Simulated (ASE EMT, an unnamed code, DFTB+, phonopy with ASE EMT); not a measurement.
# Al2Pt (Fm-3m): cheap methods against DFT phonons

What does a cheap method lose on the vibrations of Al2Pt (Fm-3m)?

Program: the unnamed code. Level of theory: DFT PBEsol, scalar-relativistic, plane waves, PAW (first level). Results are calculated unless marked as measured.

The database entry behind the starting cell differs from later determinations by our own check (0.1 to 0.3 % short, probably kX units), so it need not match the best structure at ambient conditions.

## Step 1: The structure

It takes space group Fm-3m (No. 225, cubic). The conventional cell has a = 5.910 Å, b = 5.910 Å, c = 5.910 Å, α = 90.00°, β = 90.00°, γ = 90.00°. Nearest to Al lie 4 Pt at 2.56 Å. Nearest to Pt lie 8 Al at 2.56 Å. Farther neighbours are not listed.

As a file:

```cif
data_structure
_symmetry_space_group_name_H-M 'P 1'
_symmetry_Int_Tables_number 1
_cell_length_a 4.1790
_cell_length_b 4.1790
_cell_length_c 4.1790
_cell_angle_alpha 60.000
_cell_angle_beta 60.000
_cell_angle_gamma 60.000
_cell_volume 51.61
loop_
_atom_site_label
_atom_site_type_symbol
_atom_site_fract_x
_atom_site_fract_y
_atom_site_fract_z
_atom_site_occupancy
Al1 Al 0.75000 0.75000 0.75000 1
Al2 Al 0.25000 0.25000 0.25000 1
Pt3 Pt 0.00000 0.00000 0.00000 1
```

## Step 2: A first look

A cheap run with smearing and empty bands tells whether the crystal has a gap, which sets the smearing width and the k meshes later on.

Input file input.yaml:

```yaml
crystal:
  lattice:
    - [-2.955, 0.0, 2.955]
    - [0.0, 2.955, 2.955]
    - [-2.955, 2.955, 0.0]
  atoms:
    - { symbol: Al, position: [0.75, 0.75, 0.75] }
    - { symbol: Al, position: [0.25, 0.25, 0.25] }
    - { symbol: Pt, position: [0.0, 0.0, 0.0] }
kpoints:
  mp_grid: { grid: [6, 6, 6] }
hamiltonian:
  xc: pbesol
scf:
  occupations: { method: gaussian, width: 0.1 }
output:
  forces: true
  stress: true
  eigenvalues: true
```

On the command line:

```bash
$ dft run input.yaml --threads 2 --pin off --max-ram 5120MiB --backend cpu --events-out ev --progress --plain --runs-dir out
```

Numbers of over 12 decimals in the logs are rounded to 6 here.

The program printed:

```text
Engine: dft, x86_64-unknown-linux-gnu
Pseudopotentials: kind: paw
Pseudopotential: Al, paw, valence charge 3, recommended cutoff 420 eV (normal), Al.paw
Pseudopotential: Pt, paw, valence charge 18, recommended cutoff 420 eV (normal), Pt.paw
Functional definition: PBEsol
  exchange = pbesol_x
  correlation = pbesol_c
Crystal: 3 atoms, lattice volume = 51.606 Å³
Basis set: ecut = 420 eV, 965 PW (Γ), exchange–correlation on 60×60×60 points (8 copies of the dense FFT grid, shifted against one another)
Bands: 16, of which v1, the nominal top of the filled ones, is band 12 counted from 1 (11 counted from 0)
Symmetry: 48 space group operations
Space group: Fm-3m (ITA 225), of the structure as read, at distance tolerance 3.7e-5 Å
k-points: 16 of 216
Non-local potential: Al, projectors of the file, l = 0: 2, l = 1: 2, l = 2: 1
Non-local potential: Pt, projectors of the file, l = 0: 3, l = 1: 2, l = 2: 2, l = 3: 1
[...]
E_core_change = 0.325259  (= ΣΔE_core)
  E_smearing   = -0.002927  (= −TS)
  E_closure    = -0.000000  (closes the sum)
  Σ components = -13435.528739   (vs F -13435.528739, Δ=0.00e0)
--- Forces (eV/Å), atoms counted from 1 ---
  atom   1  Al     0.00000000    -0.00000000    -0.00000000
  atom   2  Al     0.00000000     0.00000000    -0.00000000
  atom   3  Pt     0.00000000     0.00000000    -0.00000000
  max |Σ_I F_I| component: 1.85e-17 eV/Å
--- Stress (GPa, compression-positive) ---
       -1.008643      -0.000000      -0.000000
        0.000000      -1.008643       0.000000
        0.000000       0.000000      -1.008643
  P = ⅓ Tr σ = -1.0086 GPa (-10.086 kbar)
--- Band table (eV; the first three rows and the last of 16) ---
  k-point 0: bands = [... 8 lower, 7.5650, 7.5650, 14.2629, 15.0697, 15.0697, 15.0697, 16.6983, 16.6983]
  k-point 1: bands = [... 8 lower, 7.5340, 7.5340, 12.0372, 14.2174, 14.2174, 14.7410, 16.9948, 17.0492]
  k-point 2: bands = [... 8 lower, 7.6241, 7.6241, 8.9578, 12.9231, 12.9231, 15.1082, 16.5587, 16.5587]
  k-point 15: bands = [... 8 lower, 7.4769, 7.9818, 8.0020, 9.0358, 10.2655, 15.4470, 15.9427, 17.6758]
[key lines of the parts left out:]
SCF converged after 6 iterations
Free energy (F): -13435.528739 eV
Fermi energy:    11.302909 eV
```

It took 1 s on 2 threads of Intel Xeon Platinum 8488C (Sapphire Rapids), shared host; peak memory 0.36 GiB.

Worked out from the results:

* pressure: -1.009 GPa
* volume per atom: 17.20 Å³
* gap on the k-mesh: 0 eV

No gap opens on this mesh, so smearing is kept; the start stands at -1.0 GPa.

## Step 3: Relaxing the cell and atoms

Harmonic phonons need atoms free of forces, and the cell at zero pressure is wanted, so the reference level first brings cell and atoms to rest.

input.yaml, the sections that differ from step 2:

```yaml
kpoints:
  mp_grid: { grid: [12, 12, 12] }
output:
  forces: true
  stress: true
  eigenvalues: true
  write_density: true
  write_potential: true
  elf: true
  volumetric_format: npy
relax:
  adjacent_minimum: "off"
  f_tol: 0.005
  max_steps: 80
  cell: { stress_tol: 0.05 }
# crystal, hamiltonian, scf: as in step 2
```

The program printed:

```text
[...]
Crystal: 3 atoms, lattice volume = 51.606 Å³
Basis set: ecut = 420 eV, 965 PW (Γ), exchange–correlation on 60×60×60 points (8 copies of the dense FFT grid, shifted against one another)
Bands: 16, of which v1, the nominal top of the filled ones, is band 12 counted from 1 (11 counted from 0)
Symmetry: 48 space group operations
[...]
k-points: 72 of 1728
[...]
SCF iter   1: F=—  HF=-13435.514847 eV  |F-HF|=—  |Δ(HF+E_count)|=         —  Δρ=2.24e-3  dr2=3.41e-3  ethr=1.77e-3  ⟨swp⟩=5.2  Hψ=5974  notcnv=0
[...]
SCF iter   6: F=-13435.514550 eV  HF=-13435.514550 eV  |F-HF|=8.79e-9  |Δ(HF+E_count)|=   2.29e-8  Δρ=5.32e-6  dr2=1.63e-8  ethr=4.17e-10  ⟨swp⟩=9.0  Hψ=6735  notcnv=0
SCF 1 converged in 6 iterations: F = -13435.514550 eV  dr2 = 1.63e-8
[...]
relax step   1: F+E_penalty+E_count = -13435.51454999 eV  Δ(F+E_penalty+E_count) = +0.000e0 eV  max|allowed force component| = 1.850e-17 eV/Å  Δτ_max = 0.0000 Å  P = -0.943 GPa  Ω = 51.606 Å³  (6 SCF iters, dr2 threshold 1.00e-7 eV, accepted)
[...]
relax step   2: F+E_penalty+E_count = -13435.51563955 eV  Δ(F+E_penalty+E_count) = -1.090e-3 eV  max|allowed force component| = 3.778e-17 eV/Å  Δτ_max = 0.0000 Å  P = +0.304 GPa  Ω = 51.141 Å³  energy of the carried Pulay correction = +1.470e-4 eV  (5 SCF iters, dr2 threshold 3.00e-7 eV, accepted)
[...]
relax step   4: F+E_penalty+E_count = -13435.51560673 eV  Δ(F+E_penalty+E_count) = +1.025e-4 eV  max|allowed force component| = 4.857e-17 eV/Å  Δτ_max = 0.0000 Å  P = -0.005 GPa  Ω = 51.254 Å³  stress off target by 5.13e-3 GPa  SCF on the basis re-selected at this cell (its energy is not comparable with the rows above)  (5 SCF iters)
basis re-selected at this cell: Δ(F+E_penalty+E_count) = +1.025e-4 eV, ΔP = -0.001 GPa vs the last step (what re-selecting the basis moved, of the pressure what is left beyond the Pulay correction that the steps carried, after the strain that the cell walked since its last selection, with what the two solves' SCF thresholds leave and, on support functions, any second-order correction that the steps lacked; it is no m [...]
SCF converged after 5 iterations
Free energy (F): -13435.515607 eV
[...]
Internal energy: -13435.509752 eV  (E = F + TS)
E sigma→0 (E₀):  -13435.512679 eV
Entropy (-TS):   -0.005855 eV (-1.952 meV/atom)
Fermi energy:    11.408394 eV
[...]
--- Stress (GPa, compression-positive) ---
       -0.005132       0.000000      -0.000000
       -0.000000      -0.005132       0.000000
        0.000000       0.000000      -0.005132
  P = ⅓ Tr σ = -0.0051 GPa (-0.051 kbar)
--- Band table (eV; the first three rows and the last of 72) ---
  k-point 0: bands = [... 8 lower, 7.6474, 7.6474, 14.4176, 15.1798, 15.1798, 15.1798, 16.8437, 16.8437]
  k-point 1: bands = [... 8 lower, 7.6356, 7.6356, 13.8809, 14.6293, 14.9119, 14.9119, 17.1478, 17.1478]
  k-point 2: bands = [... 8 lower, 7.6161, 7.6161, 12.1484, 14.3335, 14.3335, 14.8906, 17.1209, 17.1791]
  k-point 71: bands = [... 8 lower, 7.5623, 8.0910, 8.5822, 8.5822, 10.4860, 16.6193, 16.6193, 17.5037]
--- Relaxed structure (3 steps of the walk, 3 accepted, 1 SCFs on fresh bases) ---
  F+E_penalty+E_count = -13435.51560673 eV   max|allowed force component| = 4.857e-17 eV/Å   (the final SCF, on the basis selected at the relaxed cell)
  cell:  # Å, volume = 51.2538 Å³
    - [-2.948257, 0, 2.948257]
    - [0, 2.948257, 2.948257]
    - [-2.948257, 2.948257, 0]
  atoms:
    - { symbol: Al, position: [0.750000, 0.750000, 0.750000] }
    - { symbol: Al, position: [0.25, 0.25, 0.25] }
    - { symbol: Pt, position: [0, 0, 0] }
```

Elapsed: 7.2 s, on 2 threads; peak memory 0.43 GiB.

Relaxation path:

```csv
step,energy less that of the first step (eV),largest force component (eV/Å),pressure (GPa),volume (Å³)
1,0.0000,0.0000,-0.94,51.61
2,-0.0011,0.0000,0.30,51.14
3,-0.0012,0.0000,0.00,51.25
4*,-0.0011,0.0000,-0.01,51.25
```

Relaxation steps marked * repeat the geometry before them on a plane-wave basis chosen anew for their cell, so energy and pressure can jump there.

Forces are held to the 48 operations that the run works with; a distortion that breaks them can't arise in this run.

```csv
"conventional cell, symmetrised",before,after,change
a (Å),5.910,5.897,-0.2 %
b (Å),5.910,5.897,-0.2 %
c (Å),5.910,5.897,-0.2 %
volume (Å³/atom),17.20,17.08,-0.7 %
```

The relaxed structure:

```xyz
3
Lattice="-2.9483 0.0000 2.9483 0.0000 2.9483 2.9483 -2.9483 2.9483 0.0000" Properties=species:S:1:pos:R:3 pbc="T T T"
Al   -4.4224    4.4224    4.4224
Al   -1.4741    1.4741    1.4741
Pt    0.0000    0.0000    0.0000
```

Worked out from the results:

```
pressure        : -0.005132 GPa
volume per atom : 17.08 Å³
```

## Step 4: Tight relaxation

Linear response wants forces and stress near zero, so the relaxation is tightened. Mesh or smearing change with it, which can move the cell a little.

input.yaml, the sections that differ from step 3:

```yaml
crystal:
  lattice:
    - [-2.9482572922, 0.0, 2.9482572922]
    - [0.0, 2.9482572922, 2.9482572922]
    - [-2.9482572922, 2.9482572922, 0.0]
  atoms:
    - { symbol: Al, position: [0.75, 0.75, 0.75] }
    - { symbol: Al, position: [0.25, 0.25, 0.25] }
    - { symbol: Pt, position: [0.0, 0.0, 0.0] }
scf:
  occupations: { method: methfessel_paxton, width: 0.15 }
relax:
  adjacent_minimum: "off"
  f_tol: 0.001
  max_steps: 60
  cell: { stress_tol: 0.01 }
# kpoints, hamiltonian, output: as in step 3
```

The program printed:

```text
[...]
Crystal: 3 atoms, lattice volume = 51.254 Å³
Basis set: ecut = 420 eV, 965 PW (Γ), exchange–correlation on 60×60×60 points (8 copies of the dense FFT grid, shifted against one another)
Bands: 16, of which v1, the nominal top of the filled ones, is band 12 counted from 1 (11 counted from 0)
Symmetry: 48 space group operations
[...]
k-points: 72 of 1728
[...]
SCF iter   1: F=—  HF=-13435.512926 eV  |F-HF|=—  |Δ(HF+E_count)|=         —  Δρ=2.36e-3  dr2=3.83e-3  ethr=1.77e-3  ⟨swp⟩=5.2  Hψ=5947  notcnv=0
[...]
SCF iter   6: F=-13435.512496 eV  HF=-13435.512496 eV  |F-HF|=1.44e-8  |Δ(HF+E_count)|=   3.33e-8  S|Δr|=    0.00e0  Δρ=6.40e-6  dr2=2.40e-8  ethr=4.17e-10  ⟨swp⟩=8.9  Hψ=7030  notcnv=0
SCF 1 converged in 6 iterations: F = -13435.512496 eV  dr2 = 2.40e-8
[...]
relax step   1: F+E_penalty+E_count = -13435.51249648 eV  Δ(F+E_penalty+E_count) = +0.000e0 eV  max|allowed force component| = 6.168e-18 eV/Å  Δτ_max = 0.0000 Å  P = -0.012 GPa  Ω = 51.254 Å³  (6 SCF iters, dr2 threshold 1.00e-7 eV, accepted)
[...]
relax step   2: F+E_penalty+E_count = -13435.51249844 eV  Δ(F+E_penalty+E_count) = -1.962e-6 eV  max|allowed force component| = 6.939e-17 eV/Å  Δτ_max = 0.0000 Å  P = +0.003 GPa  Ω = 51.248 Å³  energy of the carried Pulay correction = +1.802e-6 eV  (4 SCF iters, dr2 threshold 3.47e-10 eV, accepted)
[...]
relax step   3: F+E_penalty+E_count = -13435.51249844 eV  Δ(F+E_penalty+E_count) = -1.637e-11 eV  max|allowed force component| = 1.002e-16 eV/Å  Δτ_max = 0.0000 Å  P = +0.003 GPa  Ω = 51.248 Å³  stress off target by 3.28e-3 GPa  SCF on the basis re-selected at this cell (its energy is not comparable with the rows above)  (5 SCF iters)
basis re-selected at this cell: Δ(F+E_penalty+E_count) = -1.637e-11 eV, ΔP = -0.000 GPa vs the last step (what re-selecting the basis moved, of the pressure what is left beyond the Pulay correction that the steps carried, after the strain that the cell walked since its last selection, with what the two solves' SCF thresholds leave and, on support functions, any second-order correction that the steps lacked; it is no  [...]
SCF converged after 5 iterations
Stability not checked: this state was not tested for a lower state beside it, because cold or Methfessel-Paxton smearing, or corrected tetrahedra, fill the levels in a way that the test cannot read (fill_not_monotonic; see scf.lower_state_search)
Free energy (F): -13435.512498 eV
[...]
Internal energy: -13435.512826 eV  (E = F + TS)
E sigma→0 (E₀):  -13435.512580 eV
Entropy (-TS):   0.000328 eV (0.109 meV/atom)
Fermi energy:    11.409842 eV
[...]
--- Stress (GPa, compression-positive) ---
        0.003280      -0.000000       0.000000
       -0.000000       0.003280       0.000000
        0.000000       0.000000       0.003280
  P = ⅓ Tr σ = 0.0033 GPa (0.033 kbar)
--- Band table (eV; the first three rows and the last of 72) ---
  k-point 0: bands = [... 8 lower, 7.6488, 7.6488, 14.4202, 15.1816, 15.1816, 15.1816, 16.8460, 16.8460]
  k-point 1: bands = [... 8 lower, 7.6369, 7.6369, 13.8829, 14.6317, 14.9138, 14.9138, 17.1501, 17.1501]
  k-point 2: bands = [... 8 lower, 7.6174, 7.6174, 12.1502, 14.3354, 14.3354, 14.8931, 17.1229, 17.1813]
  k-point 71: bands = [... 8 lower, 7.5636, 8.0924, 8.5837, 8.5837, 10.4877, 16.6216, 16.6216, 17.5056]
--- Relaxed structure (2 steps of the walk, 2 accepted, 1 SCFs on fresh bases) ---
[...]
cell:  # Å, volume = 51.2482 Å³
    - [-2.948149, 0, 2.948149]
    - [0, 2.948149, 2.948149]
    - [-2.948149, 2.948149, 0]
  atoms:
    - { symbol: Al, position: [0.750000, 0.750000, 0.750000] }
    - { symbol: Al, position: [0.25, 0.25, 0.25] }
    - { symbol: Pt, position: [0, 0, 0] }
```

Wall time 6.5 s (2 threads); peak memory 0.43 GiB.

Little changed from the start: no atom moved by 0.005 Å and no cell edge by 0.1 %.

Numbers from this step:

| Property | Result |
| --- | --- |
| pressure | 0.003280 GPa |

The pressure is down to 0.003 GPa, small enough for phonons.

(Part 1 of 4 ends here.)

[Host names and launcher messages were left out of these logs when they were recorded.]

[Logs are printed without paths, hosts, clocks, repeated set-up lines and the standing remarks that a program may print on its own settings, such as how far it seeks lower states.]

[Hosts, paths, dates, database ids (printed as entryN), source tags and the programs' standing remarks are cut or masked in the printed files.]
